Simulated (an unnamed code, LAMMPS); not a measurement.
## Neighbourhoods of single atoms in liquid dimethyl carbonate at 300 K (108 atoms)

Density of this cell: 1.07 g/cm³. The cell holds 108 atoms: 27 C, 27 O and 54 H. Its edges and angles: a = 10.785 Å, b = 10.785 Å, c = 10.785 Å, α = 90.0°, β = 90.0°, γ = 90.0°. 9 dimethyl carbonate placed at random, at 1.07 g/cm³; overlaps pushed apart, then 10 ps at 400 K with MMFF94 bonds, angles, torsions, charges and radii (Halgren, J. Comput. Chem. 17, 490 (1996)) in harmonic and 12-6 forms. Snapshot after 20 ps at 300 K and fixed volume.

Computed with the unnamed code: Kohn-Sham DFT, PBE+D4, PAW (set soft_2), plane waves; cutoff 420 eV, Γ point, fixed occupations. Geometry: the geometry as built.

The whole cell was solved; only parts of it are printed.

Local excerpt of 46 atoms (numbers count through the whole input) about C87, which bears the longest force; x, y, z are measured from there.

| atom | x | y | z | distance (Å) | bonds | Löwdin charge (e) | Fx | Fy | Fz (eV/Å) |
| --- | --- | --- | --- | --- | --- | --- | --- | --- | --- |
| C87 | 0.00 | 0.00 | 0.00 | 0.00 | 3 | 0.70 | 2.79 | 1.78 | -1.82 |
| O88 | -0.83 | 0.69 | -0.56 | 1.21 | 1 | -0.45 | -1.15 | -0.24 | 0.42 |
| O89 | -0.02 | -1.26 | 0.35 | 1.31 | 2 | -0.25 | -0.07 | -0.69 | 0.87 |
| O86 | 1.31 | 0.42 | 0.11 | 1.38 | 2 | -0.29 | -0.72 | -0.31 | 0.48 |
| C90 | -1.32 | -1.85 | 0.23 | 2.29 | 4 | -0.24 | 0.27 | -0.45 | 0.20 |
| H96 | -2.04 | -1.08 | 0.34 | 2.33 | 1 | 0.21 | -0.95 | 0.37 | 0.04 |
| C85 | 1.56 | 1.78 | -0.26 | 2.38 | 4 | -0.23 | -0.44 | 0.65 | 1.25 |
| H93 | 0.69 | 2.47 | -0.10 | 2.57 | 1 | 0.19 | 0.89 | -0.71 | 0.38 |
| H94 | -1.35 | -2.32 | -0.73 | 2.78 | 1 | 0.22 | -0.36 | -0.30 | -1.04 |
| H92 | 1.78 | 1.83 | -1.28 | 2.85 | 1 | 0.22 | 0.23 | -0.10 | -2.16 |
| O5 | -0.33 | 1.58 | 2.50 | 2.98 | 2 | -0.27 | 1.41 | -1.24 | 0.48 |
| C3 | -0.19 | 0.31 | 3.00 | 3.02 | 3 | 0.67 | -0.18 | -0.02 | -0.66 |
| O2 | 1.10 | -0.05 | 2.86 | 3.06 | 2 | -0.25 | -0.36 | 0.70 | 0.27 |
| H95 | -1.43 | -2.66 | 0.95 | 3.16 | 1 | 0.21 | 0.13 | 0.04 | 0.40 |
| H91 | 2.51 | 2.08 | 0.22 | 3.27 | 1 | 0.20 | -0.62 | -0.01 | 0.38 |
| H34 | -0.70 | 0.43 | -3.23 | 3.33 | 1 | 0.18 | -0.13 | -0.51 | -1.07 |
| H9 | 0.61 | -1.99 | 2.66 | 3.38 | 1 | 0.21 | -1.13 | -1.26 | -0.91 |
| H10 | -2.29 | 1.59 | 2.05 | 3.46 | 1 | 0.21 | -1.12 | -0.39 | -1.04 |
| O4 | -1.09 | -0.40 | 3.42 | 3.61 | 1 | -0.44 | 0.57 | 0.51 | -0.15 |
| C1 | 1.36 | -1.43 | 3.12 | 3.69 | 4 | -0.21 | 2.15 | 0.59 | 0.41 |
| C6 | -1.63 | 2.10 | 2.70 | 3.79 | 4 | -0.22 | 0.44 | 0.29 | 1.03 |
| H23 | 0.69 | -3.76 | 0.75 | 3.89 | 1 | 0.18 | 0.25 | -0.66 | 0.07 |
| H19 | -1.74 | 2.57 | -2.46 | 3.96 | 1 | 0.21 | 0.47 | 0.77 | -0.12 |
| H7 | 2.39 | -1.65 | 2.71 | 3.97 | 1 | 0.20 | -1.10 | 0.19 | 0.33 |
| H20 | -2.36 | 3.09 | -0.92 | 3.99 | 1 | 0.19 | 0.45 | 0.84 | -0.20 |
| H69 | -3.41 | 1.17 | -1.89 | 4.07 | 1 | 0.20 | -0.03 | 0.47 | 0.37 |
| H82 | 4.11 | -1.00 | -0.08 | 4.22 | 1 | 0.21 | 0.78 | -0.50 | -0.27 |
| H67 | -4.01 | -0.50 | -1.52 | 4.32 | 1 | 0.21 | -0.37 | 0.50 | 0.28 |
| H12 | -1.57 | 3.17 | 2.49 | 4.33 | 1 | 0.21 | -0.14 | -0.27 | 0.18 |
| C13 | -1.88 | 3.49 | -1.85 | 4.37 | 4 | -0.19 | -1.10 | 1.73 | -0.67 |
| H57 | 1.33 | -3.34 | -2.48 | 4.37 | 1 | 0.23 | 0.20 | 0.85 | 0.49 |
| C30 | -0.87 | 0.31 | -4.35 | 4.45 | 4 | -0.23 | 1.31 | -1.35 | 1.85 |
| H108 | -3.30 | -1.78 | 2.42 | 4.47 | 1 | 0.18 | 0.00 | -0.71 | 0.94 |
| O14 | -0.60 | 4.16 | -1.66 | 4.52 | 2 | -0.29 | 1.16 | -0.29 | 0.62 |
| H11 | -1.93 | 1.82 | 3.72 | 4.57 | 1 | 0.19 | -0.09 | 0.56 | -0.13 |
| C61 | -4.10 | 0.39 | -2.17 | 4.65 | 4 | -0.23 | 1.10 | -2.52 | -1.96 |
| H8 | 1.35 | -1.64 | 4.18 | 4.69 | 1 | 0.20 | 0.06 | 0.05 | 0.38 |
| H83 | 4.03 | -2.25 | 1.17 | 4.76 | 1 | 0.19 | 0.15 | 0.13 | -0.14 |
| H36 | -0.32 | -0.57 | -4.78 | 4.82 | 1 | 0.19 | -0.08 | 0.82 | 0.44 |
| H35 | -1.88 | 0.10 | -4.53 | 4.91 | 1 | 0.23 | -1.66 | 0.05 | -0.34 |
| H68 | -3.76 | -0.02 | -3.17 | 4.92 | 1 | 0.18 | 0.07 | 0.50 | 0.78 |
| C78 | 4.72 | -1.54 | 0.68 | 5.01 | 4 | -0.24 | -1.83 | -0.97 | 0.07 |
| C18 | 0.97 | -4.83 | 0.89 | 5.01 | 4 | -0.21 | -0.07 | 1.38 | 0.98 |
| O74 | -3.80 | -2.96 | -1.41 | 5.02 | 2 | -0.27 | 0.17 | -0.28 | 0.43 |
| H31 | 2.29 | 2.43 | 3.78 | 5.05 | 1 | 0.23 | -0.07 | -1.27 | -1.53 |
| O16 | -1.38 | -5.00 | -0.24 | 5.19 | 1 | -0.43 | -0.12 | 0.11 | -0.51 |

The column of bonds counts only the pairs H-C within 1.34 Å, C-O within 1.73 Å; other neighbours, such as metal atoms beside each other in a compound, aren't counted, and periodic images can show an atom twice.

A closer look about H67, picked at random: 46 atoms, nearest first, numbered in the order of the input, with positions taken from that point.

| atom | x | y | z | distance (Å) | bonds | Löwdin charge (e) | Fx | Fy | Fz (eV/Å) |
| --- | --- | --- | --- | --- | --- | --- | --- | --- | --- |
| H67 | 0.00 | 0.00 | 0.00 | 0.00 | 1 | 0.21 | -0.37 | 0.50 | 0.28 |
| C61 | -0.08 | 0.89 | -0.64 | 1.10 | 4 | -0.23 | 1.10 | -2.52 | -1.96 |
| H68 | 0.26 | 0.48 | -1.65 | 1.74 | 1 | 0.18 | 0.07 | 0.50 | 0.78 |
| H69 | 0.60 | 1.67 | -0.37 | 1.82 | 1 | 0.20 | -0.03 | 0.47 | 0.37 |
| O62 | -1.43 | 1.26 | -0.85 | 2.09 | 2 | -0.27 | -0.27 | 0.79 | 0.78 |
| O74 | 0.22 | -2.46 | 0.11 | 2.47 | 2 | -0.27 | 0.17 | -0.28 | 0.43 |
| O77 | -0.87 | -1.73 | 1.79 | 2.64 | 2 | -0.27 | -0.48 | 0.34 | 0.03 |
| C75 | -1.01 | -2.48 | 0.68 | 2.76 | 3 | 0.70 | 0.95 | 1.37 | -1.20 |
| H96 | 1.98 | -0.58 | 1.86 | 2.77 | 1 | 0.21 | -0.95 | 0.37 | 0.04 |
| H82 | -2.67 | -0.50 | 1.45 | 3.08 | 1 | 0.21 | 0.78 | -0.50 | -0.27 |
| H79 | -0.39 | -2.50 | -1.85 | 3.14 | 1 | 0.18 | -0.21 | -0.48 | -0.01 |
| C78 | -2.05 | -1.04 | 2.20 | 3.19 | 4 | -0.24 | -1.83 | -0.97 | 0.07 |
| C63 | -1.53 | 2.59 | -1.09 | 3.20 | 3 | 0.71 | -1.55 | -1.31 | 0.51 |
| C73 | 0.23 | -3.09 | -1.16 | 3.31 | 4 | -0.22 | 0.41 | 0.02 | -0.44 |
| H103 | -1.78 | -0.89 | -2.66 | 3.32 | 1 | 0.19 | 0.83 | 0.01 | 0.27 |
| H94 | 2.66 | -1.82 | 0.80 | 3.32 | 1 | 0.22 | -0.36 | -0.30 | -1.04 |
| H84 | -1.79 | -0.32 | 2.94 | 3.45 | 1 | 0.23 | 0.72 | 0.81 | 0.91 |
| C90 | 2.70 | -1.35 | 1.75 | 3.49 | 4 | -0.24 | 0.27 | -0.45 | 0.20 |
| O76 | -2.01 | -2.88 | 0.13 | 3.51 | 1 | -0.42 | -0.59 | -0.39 | 0.62 |
| O88 | 3.19 | 1.19 | 0.96 | 3.54 | 1 | -0.45 | -1.15 | -0.24 | 0.42 |
| O64 | -0.64 | 3.33 | -1.32 | 3.64 | 1 | -0.43 | 2.06 | 1.40 | -0.50 |
| H80 | 1.25 | -3.09 | -1.57 | 3.69 | 1 | 0.22 | 0.09 | 0.13 | 0.42 |
| H35 | 2.13 | 0.60 | -3.01 | 3.73 | 1 | 0.23 | -1.66 | 0.05 | -0.34 |
| H34 | 3.32 | 0.93 | -1.71 | 3.84 | 1 | 0.18 | -0.13 | -0.51 | -1.07 |
| H19 | 2.27 | 3.07 | -0.94 | 3.93 | 1 | 0.21 | 0.47 | 0.77 | -0.12 |
| H20 | 1.66 | 3.59 | 0.60 | 4.00 | 1 | 0.19 | 0.45 | 0.84 | -0.20 |
| H95 | 2.58 | -2.15 | 2.47 | 4.18 | 1 | 0.21 | 0.13 | 0.04 | 0.40 |
| O65 | -2.81 | 2.93 | -0.99 | 4.18 | 2 | -0.26 | -0.98 | -0.10 | -0.81 |
| H108 | 0.71 | -1.28 | 3.95 | 4.21 | 1 | 0.18 | 0.00 | -0.71 | 0.94 |
| H83 | -2.75 | -1.75 | 2.69 | 4.23 | 1 | 0.19 | 0.15 | 0.13 | -0.14 |
| H81 | -0.07 | -4.13 | -1.01 | 4.25 | 1 | 0.20 | -0.36 | -0.23 | -0.49 |
| C30 | 3.14 | 0.81 | -2.83 | 4.30 | 4 | -0.23 | 1.31 | -1.35 | 1.85 |
| C87 | 4.01 | 0.50 | 1.52 | 4.32 | 3 | 0.70 | 2.79 | 1.78 | -1.82 |
| C97 | -2.53 | -0.79 | -3.42 | 4.33 | 4 | -0.21 | -2.37 | 0.25 | 1.84 |
| O100 | -0.22 | -0.68 | -4.40 | 4.46 | 1 | -0.44 | -1.63 | -1.77 | -1.22 |
| O89 | 3.99 | -0.76 | 1.88 | 4.47 | 2 | -0.25 | -0.07 | -0.69 | 0.87 |
| H10 | 1.72 | 2.09 | 3.57 | 4.48 | 1 | 0.21 | -1.12 | -0.39 | -1.04 |
| C13 | 2.14 | 3.99 | -0.33 | 4.53 | 4 | -0.19 | -1.10 | 1.73 | -0.67 |
| H104 | -2.64 | 0.25 | -3.70 | 4.56 | 1 | 0.20 | -0.13 | 0.19 | 0.02 |
| H44 | -1.81 | 3.77 | 1.87 | 4.58 | 1 | 0.18 | 0.24 | 0.01 | 0.53 |
| H105 | -3.45 | -1.18 | -2.91 | 4.67 | 1 | 0.20 | 0.36 | 0.54 | -0.66 |
| H46 | 0.39 | 2.92 | -3.66 | 4.69 | 1 | 0.23 | 1.37 | 0.17 | 0.81 |
| H36 | 3.69 | -0.07 | -3.26 | 4.93 | 1 | 0.19 | -0.08 | 0.82 | 0.44 |
| H48 | -0.99 | 2.18 | -4.41 | 5.02 | 1 | 0.18 | 0.76 | 0.89 | -0.48 |
| H43 | -0.58 | 4.87 | 1.25 | 5.06 | 1 | 0.22 | 0.22 | -0.07 | 0.50 |
| H21 | 1.53 | 4.80 | -0.88 | 5.11 | 1 | 0.18 | 0.24 | -1.72 | 0.82 |

The column of bonds counts only the pairs H-C within 1.34 Å, C-O within 1.73 Å; other neighbours, such as metal atoms beside each other in a compound, aren't counted, and periodic images can show an atom twice.

Neighbours are counted within 1.34 Å (H-C), 1.73 Å (C-O).

Length of the force by element and coordination:

| element | coordination | atoms | mean length of the force (eV/Å) | spread | least | most |
| --- | --- | --- | --- | --- | --- | --- |
| C | all | 27 | 1.94 | 0.848 | 0.560 | 3.78 |
| C | 3 | 9 | 1.85 | 0.892 | 0.599 | 3.78 |
| C | 4 | 18 | 1.98 | 0.822 | 0.560 | 3.37 |
| H | all | 54 | 0.932 | 0.485 | 0.103 | 2.18 |
| O | all | 27 | 1.40 | 0.670 | 0.461 | 2.94 |
| O | 1 | 9 | 1.41 | 0.705 | 0.533 | 2.70 |
| O | 2 | 18 | 1.39 | 0.651 | 0.461 | 2.94 |

Löwdin charges by element and coordination (they lack the spilled electrons, 0.042 e an atom on average):

| element | coordination | atoms | mean charge (e) | spread | least | most |
| --- | --- | --- | --- | --- | --- | --- |
| C | all | 27 | 0.0831 | 0.434 | -0.244 | 0.707 |
| C | 3 | 9 | 0.696 | 0.0106 | 0.673 | 0.707 |
| C | 4 | 18 | -0.224 | 0.0137 | -0.244 | -0.195 |
| H | all | 54 | 0.202 | 0.0153 | 0.177 | 0.233 |
| O | all | 27 | -0.320 | 0.0799 | -0.448 | -0.246 |
| O | 1 | 9 | -0.432 | 0.0123 | -0.448 | -0.411 |
| O | 2 | 18 | -0.264 | 0.0123 | -0.289 | -0.246 |

The force components of 0.87 eV/Å r.m.s. hold both thermal displacement and the mismatch between the potential that made the cell and DFT, above all in bond lengths inside molecules. The network of contacts between molecules at the start is that of the classical potential that made the cell, and needn't be the one that DFT or experiment would give. The density was typed from a rule of thumb and may lie off the real one at this temperature. Only the Γ point is sampled, in a cell whose shortest periodic width is 11 Å. The Löwdin charges lack the electrons that the projection spills, 0.042 e an atom on average.

Measured cost: 13 s on 4 threads of Arm Neoverse V2, shared host (unnamed code, SCF and DOS, PBE+D4, H2CO, 108 atoms, k-mesh 1×1×1, cutoff 420 eV).

[Hosts, paths, dates, database ids (printed as entryN), source tags and the programs' standing remarks are cut or masked in the printed files.]

[The MMFF94 radii named for the starting cell were scaled by 0.96; in molecules described by MMFF94, hydrogen bound to N, O or S took a small fixed 12-6 site in their place.]
